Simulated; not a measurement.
# Charge state 0 of Mg_Si in Si3N4 (P6_3/m), part 2 of 2

Wanted: the geometry of Mg_Si at charge 0 in Si3N4 (P6_3/m), and the states that it brings. We take a cell of 126 host atoms with 1 Si taken out and 1 Mg put in.

Plane-wave PAW DFT, PBEsol; relaxation and single points of a defect supercell.

So far: The starting structure; Relaxation, PBEsol.

### 2. Relaxation, PBEsol (continued)

Level of this step: plane-wave PAW DFT, PBEsol; relaxation of all atoms of a defect supercell; PAW set soft_1.

The steps of the relaxation:

| step | energy less that of the first step (eV) | largest force component (eV/Å) |
| --- | --- | --- |
| 1 | 0.0000 | 5.2650 |
| 2 | -4.0907 | 2.8385 |
| 3 | -6.2833 | 0.6165 |
| 4 | -6.3207 | 0.4710 |
| 5 | -6.4150 | 0.0675 |
| 6 | -6.4162 | 0.0965 |
| 7 | -6.4174 | 0.0294 |
| 8 | -6.4177 | 0.0038 |

The atoms that moved most (Å, from the sites as typed, ahead of the random displacement):

| atom | dx | dy | dz | length |
| --- | --- | --- | --- | --- |
| N62 | 0.169 | -0.139 | 0.002 | 0.218 |
| N71 | 0.046 | 0.124 | -0.170 | 0.215 |
| N113 | 0.047 | 0.123 | 0.168 | 0.214 |
| N67 | -0.118 | -0.115 | 0.000 | 0.165 |
| N76 | 0.016 | -0.130 | 0.000 | 0.131 |
| Si52 | 0.046 | -0.086 | 0.001 | 0.097 |
| N35 | 0.002 | 0.088 | -0.022 | 0.091 |
| N119 | 0.002 | 0.087 | 0.021 | 0.090 |

The largest force component ends at 0.0038 eV/Å, within the tolerance of 0.02 eV/Å. The energy fell by 6.42 eV, counted from the randomly displaced start.

Neighbours of Mg44 at the end:

| atom | distance (Å) |
| --- | --- |
| N71 | 1.921 |
| N113 | 1.922 |
| N67 | 1.951 |
| N62 | 1.964 |
| Si2 | 2.910 |
| Si86 | 2.912 |
| N83 | 3.037 |
| Si56 | 3.050 |
| Si47 | 3.070 |
| Si89 | 3.072 |

### 3. Single point on the relaxed structure

Defect states can disperse in a cell of this size, so the energy is taken again at a 2×2×2 shifted mesh, on the relaxed structure. This run also reports how far each state near the gap is spread, and the spin density at the nuclei.

The sampling is now a 2×2×2 shifted mesh.

q0_M2.point/input.yaml reads:

```yaml
crystal:
  checkpoint: "../q0_M2.relax.run"
  host: checkpoint
basis:
  ecutwfc: 420
  xc_grid: 2
hamiltonian:
  xc: pbesol
  pseudopotentials: { kind: paw, paw: { folder: soft_1 }, xc_functional: pbe }
kpoints:
  mp_grid: { grid: [2, 2, 2], shift: [0.5, 0.5, 0.5] }
magnetization:
  spin_polarized: true
  initial_magnetization: 2
  spin_locking: { lock_magnetization: hard }
scf:
  occupations: { method: fermi_dirac, width: 0.01 }
  max_iter: 100
output:
  forces: true
  eigenvalues: true
  charged_corrections:
    epsilon: [4.29, 4.29, 4.37]
    static_epsilon: [8.29, 8.29, 8.25]
    defect_position: [0.352834, 0.473222, 0.583333]
  eigenstates: { localisation: true }
  populations: true
  efg: {}
  band_densities: [{ bands: [v1, v1] }, { bands: [c1, c1] }]
  write_density: true
  write_potential: true
  volumetric_format: npy
checkpoint:
  read: "../q0_M2.relax.run"
  write: "../q0_M2.point.run"
  compress: false
  write_wavefunctions: false
  write_every: 100000
```

On the command line:

```console
dft run input.yaml --threads 4 --pin off --max-ram 15073MiB --backend cpu --events-out ev --progress --plain --runs-dir out
```

Numbers of over 12 decimals in the logs are rounded to 6 here.

Log:

```text
[...]
crystal.checkpoint: the structure is that of <dir>, a `relax` run, at its step 8: its result, under pbesol at a charge of 0 e; 126 atoms read, 0 with a starting moment; crystal.structure_sha256 for this input is
[...]
Crystal: 126 atoms, lattice volume = 1318.628 Å³
Basis set: ecut = 420 eV, 25805 PW (Γ), exchange–correlation on 180×180×120 points (8 copies of the dense FFT grid, shifted against one another)
Bands: 418, of which v1, the nominal top of the filled ones, is band 291 counted from 1 (290 counted from 0)
Symmetry: 1 space group operations
[...]
k-points: 4 of 8 (time reversal used)
[...]
Stability of the state it starts from, as read at its close in the collinear treatment: not read negative (Ritz values of 1 − χ₀K, real part plus size of imaginary part, from 1.1 to 1.4, by its mixing steps under no symmetry); [...]
Starting moments: Σ|m| = 2 μB on 126 of 126 sites; this step starts from the density that it was given
[...]
iter 1 solved again at ethr=1.21e-5 eV; its pass at ethr=3.10e-3 eV (dr2=7.03e-2 eV) is discarded
[...]
SCF iter  11: F=-62249.889372 eV  HF=-62249.889372 eV  |F-HF|=2.29e-9  |Δ(HF+E_count)|=   3.59e-9  Δρ=2.39e-7 (↑1.88e-7 ↓2.39e-7)  dr2=2.77e-9  dr2_m=7.86e-11  M=2.000 μB ∫|m|=2.153 μB  ethr=4.66e-12  ⟨swp⟩=7.0  Hψ=15556  notcnv=0
SCF 1 converged in 11 iterations: F = -62249.889372 eV  dr2 = 2.77e-9
[...]
SCF converged after 11 iterations
[...]
Magnetization: 2.0000 μB (292.0000 up, 290.0000 down)
Absolute magnetization: 2.1557 μB (∫|ρ↑−ρ↓|, with the PAW one-centre terms)
[...]
Per-site moments (μB) at R_I (Å): [(-7.512041417263732e-5, 0.712517), (-0.000153301, 0.684494), (-5.461438986532118e-5, 0.711115), [... 123 left out ...]
Free energy (F): -62249.889372 eV
[...]
Internal energy: -62249.889341 eV  (E = F + TS)
E sigma→0 (E₀):  -62249.889356 eV
Entropy (-TS):   -0.000031 eV (-0.000 meV/atom)
Fermi energy:    7.995772 (↑ 10.291365, ↓ 7.937881) eV
[...]
--- Forces (eV/Å), atoms counted from 1 ---
  atom   1  Si     0.03274140    -0.02506788    -0.00441941
  atom   2  Si     0.02506894    -0.02775550     0.01378608
  [... 41 atoms left out ...]
  atom  44  Mg     0.00663175    -0.03278445     0.01286220
  [... 4 atoms left out ...]
  atom  49  Si     0.06281741     0.02833369     0.05917434
  [... 6 atoms left out ...]
  atom  56  Si    -0.10677680    -0.06096100     0.00119737
  [... 5 atoms left out ...]
  atom  62  N      0.02176671    -0.02399569    -0.00186737
  [... 4 atoms left out ...]
  atom  67  N     -0.03049339    -0.01941008     0.00056332
  [... 3 atoms left out ...]
  atom  71  N     -0.00967109     0.04217502    -0.00919719
  [... 11 atoms left out ...]
  atom  83  N      0.01050118     0.03256977    -0.00753704
  [... 2 atoms left out ...]
  atom  86  Si     0.03292461    -0.01127235    -0.03785757
  [... 26 atoms left out ...]
  atom 113  N     -0.01995032     0.04229403     0.01361973
  [... 13 atoms left out ...]
  max |Σ_I F_I| component: 2.60e-5 eV/Å
--- PAW observables at the nuclei: V_zz in 10²¹ V/m², potentials from the cell's mean, atoms counted from 1 ---
  [... 2 lines on atoms farther from the defect left out ...]
  atom   2  Si V_zz =    -2.536872   η = 0.5903   by run symmetry: allowed
            electrostatic potential = -1360.265527 V   contact ρ = 12820.543246 e/Å³   contact ρ_s (e/Å³): all electrons -0.077184, valence -0.076007
  [... 82 lines on atoms farther from the defect left out ...]
  atom  44  Mg V_zz =    -0.847617   η = 0.6721   by run symmetry: allowed
[...]
atom  49  Si V_zz =    -2.482830   η = 0.5292   by run symmetry: allowed
[...]
atom  56  Si V_zz =    -1.660790   η = 0.9612   by run symmetry: allowed
[...]
atom  62  N  V_zz =    -5.513558   η = 0.6820   by run symmetry: allowed
[...]
atom  67  N  V_zz =    -2.383188   η = 0.9835   by run symmetry: allowed
[...]
atom  71  N  V_zz =    +2.593968   η = 0.9261   by run symmetry: allowed
[...]
atom  83  N  V_zz =    -4.483863   η = 0.0467   by run symmetry: allowed
[...]
atom  86  Si V_zz =    -2.516661   η = 0.5970   by run symmetry: allowed
[...]
atom 113  N  V_zz =    +2.582241   η = 0.9531   by run symmetry: allowed
[...]
--- Band table (eV; the first three rows and the last of 8) ---
[...]
[... further k-points left out ...]
--- Löwdin populations: 126 sites ---
  site symbol       q [e]    m [muB]
     0     Si      2.6418    -0.0008
     1     Si      2.6719    -0.0057
  [... 41 atoms left out ...]
    43     Mg      8.3947    -0.0037
  [... 4 atoms left out ...]
    48     Si      2.6590    -0.0055
  [... 6 atoms left out ...]
    55     Si      2.6571    -0.0093
  [... 5 atoms left out ...]
    61      N      5.9308     0.4508
  [... 4 atoms left out ...]
    66      N      6.0367     0.1802
  [... 3 atoms left out ...]
    70      N      6.0739     0.1244
  [... 11 atoms left out ...]
    82      N      5.8938     0.0266
  [... 2 atoms left out ...]
    85     Si      2.6716    -0.0058
  [... 26 atoms left out ...]
   112      N      6.0725     0.1275
  [... 13 atoms left out ...]
  spilling = 0.013947 (of n_electrons = 582.000000)
--- Band densities, each state counted as filled ---
  window                                       electrons  max residual (eV)  cut levels
  bands: [v1, v1]                    1.000000 + 1.000000             9.0e-5           0
  bands: [c1, c1]                    1.000000 + 1.000000             9.7e-5           0
```

Wall time 11 min (4 threads of Arm Neoverse V1, shared host); peak memory 10 GiB; 43 min of CPU time.

Under PBEsol at a 2×2×2 shifted mesh the largest force component on this structure is 0.14 eV/Å, so it isn't at rest in these settings.

States next to the filling edge at the first k-point, on the run's own zero (eigenstates.tsv). The participation number counts the atoms that a state is spread over, of 126; bands count from 0.

| spin | band | energy (eV) | occupation | participation | largest share on | share |
| --- | --- | --- | --- | --- | --- | --- |
| down | 284 | 7.574 | 1.00 | 19.6 | N24 | 0.11 |
| down | 285 | 7.619 | 1.00 | 43.3 | N113 | 0.06 |
| down | 286 | 7.653 | 1.00 | 28.6 | N113 | 0.13 |
| down | 287 | 7.703 | 1.00 | 41.9 | N64 | 0.07 |
| down | 288 | 7.800 | 1.00 | 29.0 | N71 | 0.12 |
| down | 289 | 7.839 | 1.00 | 40.7 | N113 | 0.05 |
| down | 290 | 8.018 | 0.00 | 20.1 | N67 | 0.14 |
| down | 291 | 8.070 | 0.00 | 8.1 | N62 | 0.31 |
| down | 292 | 12.617 | 0.00 | 92.3 | Si3 | 0.02 |
| down | 293 | 12.712 | 0.00 | 109.0 | Si53 | 0.02 |
| down | 294 | 12.739 | 0.00 | 95.9 | Si13 | 0.03 |
| up | 286 | 7.555 | 1.00 | 58.6 | N107 | 0.04 |
| up | 287 | 7.625 | 1.00 | 45.5 | N66 | 0.06 |
| up | 288 | 7.660 | 1.00 | 31.8 | N23 | 0.08 |
| up | 289 | 7.725 | 1.00 | 33.7 | N64 | 0.08 |
| up | 290 | 7.797 | 1.00 | 46.0 | N66 | 0.07 |
| up | 291 | 7.875 | 1.00 | 34.3 | N67 | 0.08 |
| up | 292 | 12.611 | 0.00 | 92.2 | Si3 | 0.02 |
| up | 293 | 12.704 | 0.00 | 109.5 | Si53 | 0.02 |
| up | 294 | 12.733 | 0.00 | 95.8 | Si13 | 0.03 |
| up | 295 | 12.886 | 0.00 | 84.2 | Si92 | 0.02 |
| up | 296 | 12.918 | 0.00 | 83.5 | Si4 | 0.03 |

Under PBEsol at the first k-point of a 2×2×2 shifted mesh, the highest filled state is spin up, spread over 34 of 126 atoms, and the lowest empty one, 0.14 eV above it, is spin down, spread over 20 of 126 atoms.

Valence electrons by atom (Löwdin), nearest atoms first, with the excess over far atoms of the same element, which can also hold differences between inequivalent host sites (the log counts sites from 0):

| atom | distance from the centre (Å) | electrons | excess |
| --- | --- | --- | --- |
| Mg44 | 0.05 | 8.395 | - |
| N67 | 1.90 | 6.037 | 0.135 |
| N113 | 1.95 | 6.072 | 0.170 |
| N71 | 1.95 | 6.074 | 0.172 |
| N62 | 1.95 | 5.931 | 0.029 |
| Si86 | 2.91 | 2.672 | 0.029 |
| Si2 | 2.91 | 2.672 | 0.029 |
| Si56 | 3.07 | 2.657 | 0.015 |

The largest moments in the atoms' spheres: N62 0.28, N67 0.11, N104 0.08, N20 0.08, N113 0.08, N71 0.07 μB.

Contact couplings A = (2/3) μ0 ge μB gN μN ρs / (2S h), for each element's most abundant magnetic isotope:

| atom | isotope | distance from the centre (Å) | contact spin density (e/Å³) | A (MHz) |
| --- | --- | --- | --- | --- |
| Si56 | 29Si | 3.07 | -0.149 | 9.8 |
| Si52 | 29Si | 3.10 | -0.139 | 9.1 |
| Si86 | 29Si | 2.91 | -0.0783 | 5.2 |
| Si2 | 29Si | 2.91 | -0.0772 | 5.1 |
| Si49 | 29Si | 3.10 | -0.0675 | 4.4 |
| Si91 | 29Si | 3.10 | -0.0673 | 4.4 |
| N62 | 14N | 1.95 | 0.169 | 4.1 |
| Si89 | 29Si | 3.11 | -0.0498 | 3.3 |
| Si47 | 29Si | 3.11 | -0.0490 | 3.2 |
| Si98 | 29Si | 4.18 | -0.0455 | 3.0 |

Spin density in the ab plane at fractional z = 0.583, through the centre, with atoms of Si and Mg and N within 0.45 Å of it.

Ten even steps from '0' (-0.01 e/Å³) to '9' (0.18 e/Å³), each cell a mean:
```
0000000000000000000000000000000000000
0000000000000000000000000000000000000
0000000000000000000000000000000000000
0000000000000000000000000000000000000
0000000000000000000001000000000000000
0000000000000000000101000000000010000
0000000000000000001100000000000000000
0000000000000000000000000000000000000
0000000000000000000000000000000000000
0000000000000000000000000000000000000
0000000001000000000000000000000000000
0000000254100000000000000000000000000
0000001693000000000011000000000000000
0000028810000000000001100000000101100
0000134200000000000000000000000000000
0000000000014300000000000000000000000
0000000000049300000000000000000000000
0000000000011000000000000000000000000
0000000000000000000000000000000000000
0000000000000000000000000000000000000
0000000000000000000000000000000001000
0000000000000000000000000000000000100
0000000000000000000000000000000000000
0000000000000000000000000000000000000
```
Columns run along a (13.2 Å), rows up along b (13.2 Å). Atoms in or near the plane, at fractional coordinates: Si at (0.02, 0.81), Mg at (0.36, 0.48), Si at (0.69, 0.14), Si at (0.19, 0.20), Si at (0.53, 0.88), Si at (0.86, 0.55), Si at (0.12, 0.65), Si at (0.46, 0.31), Si at (0.79, 0.98), N at (0.00, 0.67), N at (0.33, 0.32), N at (0.67, 0.00), N at (0.20, 0.45), N at (0.55, 0.12) and more.

Valence density in the ab plane at fractional z = 0.583, through the centre, with atoms of Si and Mg and N within 0.45 Å of it. It is the smooth field of the valence electrons, not physical close to the nuclei.

Values in units of 1e0 e/Å³, 13 rows by 16 columns, each cell a mean:
```
0.0 0.1 0.1 0.1 0.1 0.1 0.1 0.1 0.2 0.8 1.9 0.8 0.2 0.2 0.1 0.0
0.2 0.2 0.1 0.1 0.4 0.2 0.1 0.2 0.2 0.4 0.2 0.1 0.2 0.2 0.5 0.4
0.2 0.2 0.2 1.8 2.3 0.3 0.1 0.3 1.5 1.6 0.2 0.1 0.1 1.4 2.8 0.8
1.6 0.5 0.5 1.4 0.5 0.0 0.0 0.4 2.1 1.0 0.1 0.1 0.2 0.8 0.6 0.7
2.1 0.4 0.2 0.2 0.0 0.0 0.0 0.1 0.2 0.1 0.1 0.1 0.1 0.1 0.4 2.1
0.2 0.2 0.2 0.1 0.1 0.1 0.1 0.1 0.1 0.1 0.2 0.1 0.2 0.2 0.4 0.5
0.1 0.1 0.6 2.0 0.7 8.6 5.1 0.1 0.5 2.1 0.7 0.1 0.2 0.5 1.2 0.3
0.1 0.2 1.4 1.7 0.4 2.6 0.5 0.3 1.5 1.8 0.2 0.0 0.2 2.0 2.4 0.3
0.1 0.1 0.2 0.1 0.8 2.7 1.1 0.3 0.4 0.1 0.0 0.0 0.2 0.6 0.3 0.1
0.1 0.1 0.2 0.3 1.3 1.4 0.4 0.2 0.1 0.1 0.0 0.1 0.1 0.1 0.1 0.1
0.2 0.2 0.3 0.4 0.3 0.1 0.1 0.1 0.6 1.1 0.4 0.2 0.2 0.1 0.8 0.9
0.1 0.1 0.9 2.6 0.7 0.1 0.1 0.5 2.6 1.7 0.4 0.4 0.2 0.7 2.8 1.1
0.0 0.1 1.2 1.4 0.2 0.1 0.1 0.2 0.4 0.3 1.9 1.8 0.4 0.6 0.5 0.1
```
Columns run along a (13.2 Å), rows up along b (13.2 Å). Atoms in or near the plane, at fractional coordinates: Si at (0.02, 0.81), Mg at (0.36, 0.48), Si at (0.69, 0.14), Si at (0.19, 0.20), Si at (0.53, 0.88), Si at (0.86, 0.55), Si at (0.12, 0.65), Si at (0.46, 0.31), Si at (0.79, 0.98), N at (0.00, 0.67), N at (0.33, 0.32), N at (0.67, 0.00), N at (0.20, 0.45), N at (0.55, 0.12) and more.

Electrostatic potential energy in the ab plane at fractional z = 0.583, through the centre, with atoms of Si and Mg and N within 0.45 Å of it. With pseudopotentials it is smooth inside the atoms' cores, unlike the true potential.

Ten even steps from '0' (-41 eV) to '9' (13 eV), each cell a mean:
```
9999999999999999999887621363463589999
9999999999999999987433677863346899999
8767899999999999863552689987889999999
3324899997688999732336899999999975686
5536899730179999865544799999998500352
3468998401599999997101699999987313652
4578766668999999996236999999999889876
0264332689999999998889999999999999962
2543644799999999999999999999999987741
8742358999999999999999999999997533577
9877899999999877899999999999873463589
9999999867985103899997678999852335899
9999984115840005899840159999875544699
9999961148841368999611489999998300599
9999987899988789876668999999997225899
9999999999962256332479999999999888999
9999999888610253553689999999999999999
9999986445656763346899999999999999999
9999843534899987789999999877889999999
9998624447999999999876785322689998668
9998754557999999987301543643799961038
9999984104999999985114632347999721379
9999972138999999998789875458875667999
9999987789999999999999851036333379999
```
Columns run along a (13.2 Å; values clipped at the 3rd and 97th percentile), rows up along b (13.2 Å). Atoms in or near the plane, at fractional coordinates: Si at (0.02, 0.81), Mg at (0.36, 0.48), Si at (0.69, 0.14), Si at (0.19, 0.20), Si at (0.53, 0.88), Si at (0.86, 0.55), Si at (0.12, 0.65), Si at (0.46, 0.31), Si at (0.79, 0.98), N at (0.00, 0.67), N at (0.33, 0.32), N at (0.67, 0.00), N at (0.20, 0.45), N at (0.55, 0.12) and more.

### 4. Results

```
charge                                                                 : 0
total moment                                                           : 2.00 μB, locked in the input
energy gained in the first finished relaxation of this state as set up : 6.42 eV, from the randomly displaced start
largest displacement from the ideal sites                              : 0.22 Å
neighbours of Mg44                                                     : N 1.92, N 1.92, N 1.95, N 1.96, Si 2.91, Si 2.91 Å
move of Mg44 off its site                                              : 0.05 Å
highest filled state at the first k-point                              : spin up, spread over 34 of 126 atoms
lowest empty state at the first k-point                                : 0.14 eV above it, spin down, spread over 20 of 126 atoms
largest moment in an atom's sphere                                     : 0.28 μB on N62
largest contact hyperfine coupling                                     : 9.8 MHz (29Si, Si56)
```

**Reading.** At charge 0 the cell relaxes by 6.42 eV from its start (a figure that depends in part on that start) in its first finished relaxation; after the last one (PBEsol) atoms stand up to 0.22 Å from the ideal sites; at the first k-point the highest filled state is spread over 34 of 126 atoms and the lowest empty one lies 0.14 eV above it. place-levels (PBEsol) holds charge 0 at 2 μB (lowest) and 0 μB (0.05 eV over the lowest), and puts (+1/0) at -0.01 eV (with band filling) and (0/−1) at 0.16 eV above the valence top, with a gap of 4.19 eV. The energy fell by 6.418 eV from the randomly displaced start; against the sites as typed, N62 ends farthest off, by 0.22 Å. Keep in mind: the images are only 8.7 Å apart; PBEsol makes the gap too small and tends to spread out bound carriers; force components of up to 0.14 eV/Å remain in a run at the final settings.

[Logs are printed without paths, hosts, clocks, repeated set-up lines and the standing remarks that a program may print on its own settings, such as how far it seeks lower states.]

[Hosts, paths, dates, database ids (printed as entryN), source tags and the programs' standing remarks are cut or masked in the printed files.]

[A defect's name tells the site on which it was built; relaxed atoms can leave that site.]

[For some hosts the program warned that the k-mesh of the response run may be too coarse for force constants and the static dielectric constant; such warnings are not shown here.]
